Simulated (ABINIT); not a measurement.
# BAs (F-43m): making up for missing bands

Can a closure trick stand in for empty bands in GW on BAs (F-43m)?

Method: PBE and many-body steps on it, plane waves, in ABINIT 10.8.3.

**1. The structure**

Symmetry: F-43m, No. 216, cubic system. The conventional cell has a = 4.777 Å, b = 4.777 Å, c = 4.777 Å, α = 90.00°, β = 90.00°, γ = 90.00°. B has 4 As at 2.07 Å nearest. As has 4 B at 2.07 Å nearest. Farther neighbours are not listed.

The cell and positions come from the Crystallography Open Database and are kept as given unless a step says otherwise.

**2. Empty states on the mesh, 6×6×6 mesh, 247 bands**

This step: ABINIT 10.8.3; DFT, PBE, plane waves, norm-conserving pseudopotentials.

The sums over transitions need many empty states on a uniform mesh; this step solves for them.

run.abi reads:

```
acell 3*1.0 Angstrom
rprim 
  -0.000000000000 2.388500000000 2.388500000000
  2.388500000000 -0.000000000000 2.388500000000
  2.388500000000 2.388500000000 -0.000000000000
ntypat 2
znucl 5 33
natom 2
typat 1 2
xred 
  0.000000000000 0.000000000000 0.000000000000
  0.250000000000 0.250000000000 0.250000000000
pp_dirpath "pseudos"
pseudos "B.upf, As.upf"
ecut 38
ngkpt 6 6 6
nshiftk 1
shiftk 0 0 0
kptopt 1
chksymbreak 0
irdden 1
istwfk *1
nband 247
prtvol 0
optdriver 6
gwr_task "HDIAGO"
paral_kgb 0
occopt 1
indata_prefix "in"
outdata_prefix "out"
tmpdata_prefix "tmp"
```

On the command line:

```
$ OMP_NUM_THREADS=1 mpirun -n 4 abinit run.abi > log
```

Output:

```text
.Version 10.8.3 of ABINIT. v10.8.2 released Aug 2026.

 Symmetries : space group F-4 3 m (#216); Bravais cF (face-center cubic)
[... echo of the input left out ...]
== DATASET  1 ==================================================================
-   mpi_nproc: 4, omp_nthreads: 1 (-1 if OMP is not activated)

--- !DatasetInfo
iteration_state: {dtset: 1, }
dimensions: {natom: 2, nkpt: 16, mband: 247, nsppol: 1, nspinor: 1, nspden: 1, mpw: 2085, }
cutoff_energies: {ecut:  38.0, pawecutdg:  -1.0, }
[...]
Indirect band gap semiconductor
 Fundamental gap:     1.294 (eV)
   VBM:     6.564 (eV) at k: [ 0.0000E+00,  0.0000E+00,  0.0000E+00]
   CBM:     7.859 (eV) at k: [ 3.3333E-01,  3.3333E-01,  0.0000E+00]
 Direct gap:         3.292 (eV) at k: [ 0.0000E+00,  0.0000E+00,  0.0000E+00]

== END DATASET(S) ==============================================================
================================================================================

 -outvars: echo values of variables after computation  --------
           etotal      0.0000000000E+00
            nband         247
             nkpt          16
          spgroup         216
 [... the other variables as echoed above ...]

 Calculation completed.
```

It took 36 s on 4 MPI ranks of Arm Neoverse V1, shared host; peak memory 1.2 GiB.

This step gave:

```yaml
gap: 1.294 eV
k_of_the_valence_top: 0, 0, 0
k_of_the_conduction_bottom: 0.3333, 0.3333, 0
least_direct_gap: 3.292 eV
k_points_computed: 16
lowest_point_of_the_top_converged_band_above_the_valence_top: 223.6914 eV
```

On this mesh the gap is 1.294 eV.

The density comes from a self-consistent run that is not shown.

**3. Screening, 6×6×6 mesh, 239 bands, screening to 304.8 eV**

The RPA dielectric matrix is built and inverted for each q.

This step: RPA screening on PBE, plane waves, norm-conserving pseudopotentials.

Edit run.abi of step 2 so:

```diff
@@ -20,10 +20,11 @@
 chksymbreak 0
-irdden 1
 istwfk *1
-nband 247
-prtvol 0
-optdriver 6
-gwr_task "HDIAGO"
-paral_kgb 0
 occopt 1
+irdwfk 1
+optdriver 3
+nband 239
+ecuteps 11.2
+inclvkb 2
+awtr 1
+symchi 1
 indata_prefix "in"
```

Output:

```text
.Version 10.8.3 of ABINIT. v10.8.2 released Aug 2026.

 Symmetries : space group F-4 3 m (#216); Bravais cF (face-center cubic)
[... echo of the input left out ...]
== DATASET  1 ==================================================================
-   mpi_nproc: 4, omp_nthreads: 1 (-1 if OMP is not activated)

--- !DatasetInfo
iteration_state: {dtset: 1, }
dimensions: {natom: 2, nkpt: 16, mband: 239, nsppol: 1, nspinor: 1, nspden: 1, mpw: 2085, }
cutoff_energies: {ecut:  38.0, pawecutdg:  -1.0, }
electrons: {nelect:   1.80000000E+01, charge:   0.00000000E+00, occopt:   1.00000000E+00, tsmear:   1.00000000E-02, }

 SCREENING: Calculation of the susceptibility and dielectric matrices

 Based on a program developped by R.W. Godby, V. Olevano, G. Onida, and L. Reining.
 Incorporated in ABINIT by V. Olevano, G.-M. Rignanese, and M. Torrent.
.Using double precision arithmetic ; gwpc =  8

[... cell and pseudopotentials left out ...]
--------------------------------------------------------------------------------

 ==== K-mesh for the wavefunctions ====
 Number of points in the irreducible wedge :    16
[... list of points left out ...]
 Together with 24 symmetry operations and time-reversal symmetry
 yields   216 points in the full Brillouin Zone.

 ==== Q-mesh for the screening function ====
 Number of points in the irreducible wedge :    16
[... list of points left out ...]
 Together with 24 symmetry operations and time-reversal symmetry
 yields   216 points in the full Brillouin Zone.

 setmesh: FFT mesh size selected  =    27x   27x   27
          total number of points  =        19683

 vcoul_init : cutoff-mode = AUXILIARY_FUNCTION
 q-points for optical limit:   1
     1)      0.000010    0.000020    0.000030

- screening: taking advantage of time-reversal symmetry
- Maximum band index for partially occupied states nbvw = 9
- Remaining bands to be divided among processors   nbcw = 230
- Number of bands treated by each node ~57

 Number of electrons calculated from density =   18.0000; Expected =   18.0000
 average of density, n =  0.097875
 r_s =    1.3461
 omega_plasma =   30.1780 [eV]

 calculating chi0 at frequencies [eV] :
  1    0.000000E+00    0.000000E+00
  2    0.000000E+00    3.017802E+01

--------------------------------------------------------------------------------
  q-point number  1        q = ( 0.000000, 0.000000, 0.000000) [r.l.u.]
--------------------------------------------------------------------------------
[... chi0 elements left out ...]
 For q-point:  0.000010 0.000020 0.000030
  dielectric constant =  10.4887
  dielectric constant without local fields =  11.4884

  Average fulfillment of the sum rule on Im[epsilon] for q-point    1 :    119.37  [%]
[... wings left out ...]
  q-point number  2        q = ( 0.166667, 0.000000, 0.000000) [r.l.u.]
--------------------------------------------------------------------------------
[... chi0 elements left out ...]
  Average fulfillment of the sum rule on Im[epsilon] for q-point    2 :    149.30  [%]

 [... 14 further q-points ...]
```

Elapsed: 7 min, on 4 MPI ranks; peak memory 1.9 GiB.

This step gave:

| Item | Value |
| --- | --- |
| ε∞ with local fields, on this mesh, along the program's q direction | 10.49 |
| the same without local fields | 11.49 |
| plasma frequency | 30.18 eV |
| plane waves in the screening matrix | 331 |

Local fields lower ε∞ by 9 %.

**4. 239 bands**

The self-energy is evaluated for the states that the input lists, and the levels follow from it, in one-shot runs by the linearised quasiparticle equation.

This step: G0W0 on PBE, plane waves, norm-conserving pseudopotentials.

Edit run.abi of step 3 so:

```diff
@@ -23,8 +23,17 @@
 irdwfk 1
-optdriver 3
+optdriver 4
 nband 239
+gwcalctyp 0
+ecutsigx 38
+symsigma 1
+nkptgw 2
+kptgw 
+  0.0000000000 0.0000000000 0.0000000000
+  0.3333333333 0.3333333333 0.0000000000
+bdgw 
+  7 12
+  8 11
 ecuteps 11.2
-inclvkb 2
-awtr 1
-symchi 1
+irdscr 1
+ppmodel 1
 indata_prefix "in"
```

Output:

```text
.Version 10.8.3 of ABINIT. v10.8.2 released Aug 2026.

 Symmetries : space group F-4 3 m (#216); Bravais cF (face-center cubic)
[... echo of the input left out ...]
== DATASET  1 ==================================================================
-   mpi_nproc: 4, omp_nthreads: 1 (-1 if OMP is not activated)

--- !DatasetInfo
iteration_state: {dtset: 1, }
dimensions: {natom: 2, nkpt: 16, mband: 239, nsppol: 1, nspinor: 1, nspden: 1, mpw: 2085, }
cutoff_energies: {ecut:  38.0, pawecutdg:  -1.0, }
electrons: {nelect:   1.80000000E+01, charge:   0.00000000E+00, occopt:   1.00000000E+00, tsmear:   1.00000000E-02, }

 SIGMA: Calculation of the GW corrections

 Based on a program developped by R.W. Godby, V. Olevano, G. Onida, and L. Reining.
 Incorporated in ABINIT by V. Olevano, G.-M. Rignanese, and M. Torrent.
.Using double precision arithmetic ; gwpc =  8

[... cell and pseudopotentials left out ...]
--------------------------------------------------------------------------------

 ==== K-mesh for the wavefunctions ====
 Number of points in the irreducible wedge :    16
[... list of points left out ...]
 Together with 24 symmetry operations and time-reversal symmetry
 yields   216 points in the full Brillouin Zone.

 ==== Q-mesh for screening function ====
 Number of points in the irreducible wedge :    16
[... list of points left out ...]
 Together with 24 symmetry operations and time-reversal symmetry
 yields   216 points in the full Brillouin Zone.

 vcoul_init : cutoff-mode = AUXILIARY_FUNCTION
 q-points for optical limit:   1
     1)      0.000010    0.000020    0.000030
 setmesh: FFT mesh size selected  =    36x   36x   36
          total number of points  =        46656

 Number of electrons calculated from density =   18.0000; Expected =   18.0000
 average of density, n =  0.097875
 r_s =    1.3461
 omega_plasma =   30.1780 [eV]

 === KS Band Gaps ===
  >>>> For spin  1
   Minimum direct gap =   3.2922 [eV], located at k-point      :   0.0000  0.0000  0.0000
   Fundamental gap    =   1.2941 [eV], Top of valence bands at :   0.0000  0.0000  0.0000
                                       Bottom of conduction at :   0.3333  0.3333  0.0000
 SIGMA fundamental parameters:
 PLASMON POLE MODEL  1
 number of plane-waves for SigmaX                 2085
 number of plane-waves for SigmaC and W            331
 number of plane-waves for wavefunctions          2085
 number of bands                                   239
 number of independent spin polarizations            1
 number of spinorial components                      1
 number of k-points in IBZ                          16
 number of q-points in IBZ                          16
 number of symmetry operations                      24
 number of k-points in BZ                          216
 number of q-points in BZ                          216
 number of frequencies for dSigma/dE                 9
 frequency step for dSigma/dE [eV]                0.25
 number of omega for Sigma on real axis              0
 max omega for Sigma on real axis  [eV]           0.00
 zcut for avoiding poles [eV]                     0.10

 EPSILON^-1 parameters (SCR file):
 dimension of the eps^-1 matrix on file            331
 dimension of the eps^-1 matrix used               331
 number of plane-waves for wavefunctions          2085
 number of bands                                   239
 number of q-points in IBZ                          16
 number of frequencies                               2
 number of real frequencies                          1
 number of imag frequencies                          1

 matrix elements of self-energy operator (all in [eV])

 Perturbative Calculation

--- !SelfEnergy_ee
iteration_state: {dtset: 1, }
kpoint     : [   0.000,    0.000,    0.000, ]
spin       : 1
KS_gap     :    3.292
QP_gap     :    4.122
Delta_QP_KS:    0.830
data: !SigmaeeData |
     Band     E0 <VxcDFT>   SigX SigC(E0)      Z dSigC/dE  Sig(E)    E-E0       E
        7   6.564 -13.701 -15.543   0.643   0.805  -0.242 -14.666  -0.964   5.600
        8   6.564 -13.701 -15.543   0.643   0.805  -0.242 -14.666  -0.964   5.600
        9   6.564 -13.701 -15.543   0.643   0.805  -0.242 -14.666  -0.964   5.600
       10   9.857 -12.550  -8.416  -4.301   0.807  -0.239 -12.685  -0.135   9.722
       11   9.857 -12.550  -8.416  -4.301   0.807  -0.239 -12.685  -0.135   9.722
       12   9.857 -12.550  -8.416  -4.301   0.807  -0.239 -12.685  -0.135   9.722

--- !SelfEnergy_ee
iteration_state: {dtset: 1, }
kpoint     : [   0.333,    0.333,    0.000, ]
spin       : 1
KS_gap     :    4.745
QP_gap     :    5.876
Delta_QP_KS:    1.131
data: !SigmaeeData |
     Band     E0 <VxcDFT>   SigX SigC(E0)      Z dSigC/dE  Sig(E)    E-E0       E
        8   3.114 -12.780 -16.164   1.895   0.794  -0.260 -13.962  -1.182   1.932
        9   3.114 -12.780 -16.164   1.895   0.794  -0.260 -13.962  -1.182   1.932
       10   7.859 -11.353  -7.290  -4.126   0.815  -0.226 -11.404  -0.051   7.808
       11   9.721 -10.888  -6.139  -4.733   0.814  -0.228 -10.875   0.013   9.735

== END DATASET(S) ==============================================================
================================================================================

 -outvars: echo values of variables after computation  --------
           etotal      0.0000000000E+00
            nband         239
             nkpt          16
          spgroup         216
 [... the other variables as echoed above ...]

 Calculation completed.
```

It took 92 s on 4 MPI ranks; peak memory 2 GiB.

This step gave:

* G0W0 gap on the points computed: 2.208 eV
* starting gap on the mesh: 1.294 eV
* k of the valence top: 0, 0, 0
* k of the conduction bottom: 0.3333, 0.3333, 0
* Z at the valence top: 0.805
* Z at the conduction bottom: 0.815
* least direct G0W0 gap on the computed points: 4.122 eV

The gap on the mesh goes from 1.29 eV to 2.21 eV, a correction of +0.91 eV.

**5. Screening, 6×6×6 mesh, 29 bands, screening to 304.8 eV**

This step: RPA screening on PBE, plane waves, norm-conserving pseudopotentials.

Edit run.abi of step 4 so:

```diff
@@ -23,17 +23,8 @@
 irdwfk 1
-optdriver 4
-nband 239
-gwcalctyp 0
-ecutsigx 38
-symsigma 1
-nkptgw 2
-kptgw 
-  0.0000000000 0.0000000000 0.0000000000
-  0.3333333333 0.3333333333 0.0000000000
-bdgw 
-  7 12
-  8 11
+optdriver 3
+nband 29
 ecuteps 11.2
-irdscr 1
-ppmodel 1
+inclvkb 2
+awtr 1
+symchi 1
 indata_prefix "in"
```

Output:

```text
.Version 10.8.3 of ABINIT. v10.8.2 released Aug 2026.

 Symmetries : space group F-4 3 m (#216); Bravais cF (face-center cubic)
[... echo of the input left out ...]
== DATASET  1 ==================================================================
-   mpi_nproc: 4, omp_nthreads: 1 (-1 if OMP is not activated)

--- !DatasetInfo
iteration_state: {dtset: 1, }
dimensions: {natom: 2, nkpt: 16, mband: 29, nsppol: 1, nspinor: 1, nspden: 1, mpw: 2085, }
cutoff_energies: {ecut:  38.0, pawecutdg:  -1.0, }
electrons: {nelect:   1.80000000E+01, charge:   0.00000000E+00, occopt:   1.00000000E+00, tsmear:   1.00000000E-02, }

 SCREENING: Calculation of the susceptibility and dielectric matrices

 Based on a program developped by R.W. Godby, V. Olevano, G. Onida, and L. Reining.
 Incorporated in ABINIT by V. Olevano, G.-M. Rignanese, and M. Torrent.
.Using double precision arithmetic ; gwpc =  8

[... cell and pseudopotentials left out ...]
--------------------------------------------------------------------------------

 ==== K-mesh for the wavefunctions ====
 Number of points in the irreducible wedge :    16
[... list of points left out ...]
 Together with 24 symmetry operations and time-reversal symmetry
 yields   216 points in the full Brillouin Zone.

 ==== Q-mesh for the screening function ====
 Number of points in the irreducible wedge :    16
[... list of points left out ...]
 Together with 24 symmetry operations and time-reversal symmetry
 yields   216 points in the full Brillouin Zone.

 setmesh: FFT mesh size selected  =    27x   27x   27
          total number of points  =        19683

 vcoul_init : cutoff-mode = AUXILIARY_FUNCTION
 q-points for optical limit:   1
     1)      0.000010    0.000020    0.000030

- screening: taking advantage of time-reversal symmetry
- Maximum band index for partially occupied states nbvw = 9
- Remaining bands to be divided among processors   nbcw = 20
- Number of bands treated by each node ~5

 Number of electrons calculated from density =   18.0000; Expected =   18.0000
 average of density, n =  0.097875
 r_s =    1.3461
 omega_plasma =   30.1780 [eV]

 calculating chi0 at frequencies [eV] :
  1    0.000000E+00    0.000000E+00
  2    0.000000E+00    3.017802E+01

--------------------------------------------------------------------------------
  q-point number  1        q = ( 0.000000, 0.000000, 0.000000) [r.l.u.]
--------------------------------------------------------------------------------
[... chi0 elements left out ...]
 For q-point:  0.000010 0.000020 0.000030
  dielectric constant =  10.3948
  dielectric constant without local fields =  11.4379

  Average fulfillment of the sum rule on Im[epsilon] for q-point    1 :     30.83  [%]
[... wings left out ...]
  q-point number  2        q = ( 0.166667, 0.000000, 0.000000) [r.l.u.]
--------------------------------------------------------------------------------
[... chi0 elements left out ...]
  Average fulfillment of the sum rule on Im[epsilon] for q-point    2 :     50.60  [%]

 [... 14 further q-points ...]
```

It took 39 s on 4 MPI ranks; peak memory 0.64 GiB; 2.6 min of CPU time.

Numbers from this step:

| Item | Value |
| --- | --- |
| ε∞ with local fields, on this mesh, along the program's q direction | 10.39 |
| the same without local fields | 11.44 |
| plasma frequency | 30.18 eV |
| plane waves in the screening matrix | 331 |

(Part 1 of 2 ends here.)

[Paths, hosts, dates, memory and timing lines, banners, echoed tables and standing remarks are left out of the program output.]

[Logs are printed without paths, hosts, clocks, repeated set-up lines and the standing remarks that a program may print on its own settings, such as how far it seeks lower states.]

[Runs of the session that timed out or met a known fault of the program may be left out.]

[Hosts, paths, dates, database ids (printed as entryN), source tags and the programs' standing remarks are cut or masked in the printed files.]

[G0W0 gaps are taken among the corrected bands and points alone; a level outside them can change the order at an edge.]

[Where the unnamed code stands beside ABINIT at settings called matched, ABINIT's density can come from a denser mesh and the files from another edition; pairs whose starting gaps differed by over 0.03 eV were left out, so agreement reads better than it is.]
